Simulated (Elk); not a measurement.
# Calculated records

```cif
data_tlbr
_symmetry_space_group_name_H-M 'Pm-3m'
_symmetry_Int_Tables_number 221
_cell_length_a 3.9800
_cell_length_b 3.9800
_cell_length_c 3.9800
_cell_angle_alpha 90.000
_cell_angle_beta 90.000
_cell_angle_gamma 90.000
_cell_volume 63.04
loop_
_atom_site_label
_atom_site_type_symbol
_atom_site_symmetry_multiplicity
_atom_site_Wyckoff_symbol
_atom_site_fract_x
_atom_site_fract_y
_atom_site_fract_z
_atom_site_occupancy
Tl1 Tl 1 a 0.00000 0.00000 0.00000 1
Br1 Br 1 b 0.50000 0.50000 0.50000 1
_calc_subject 'How TlBr absorbs and reflects light'
_calc_method 'DFT, LDA, all-electron APW+lo, Dirac cores, scalar-relativistic bands, independent-particle optical response without local fields'
_calc_program 'Elk 11.2.3 (patched build)'
_calc_settings 'response mesh 8×8×8, line width 0.15 eV, RK_max 7'
_calc_cost '1 run, 1.1 s in all on 4 threads of Arm Neoverse V1, shared host (the runs of this entry)'
_calc_notes 'Excitons and phonon-assisted transitions are missing, and so are local fields; LDA gaps are as a rule too small, which pulls the onset down and ε∞ up, while the missing spin-orbit coupling works the other way with such heavy atoms.'
_calc_electronic_dielectric_constant_eps_infinity_mean_over_x_y_and_z_by_symmetry_where_fewer_were_run_independent_particles '6.95'
_calc_main_peak_of_im_epsilon_first_axis '4.70 eV'
```

[Machine, clock and banner lines and Python warnings are left out of the logs.]

[Logs are printed without paths, hosts, clocks, repeated set-up lines and the standing remarks that a program may print on its own settings, such as how far it seeks lower states.]

[Hosts, paths, dates, database ids (printed as entryN), source tags and the programs' standing remarks are cut or masked in the printed files.]
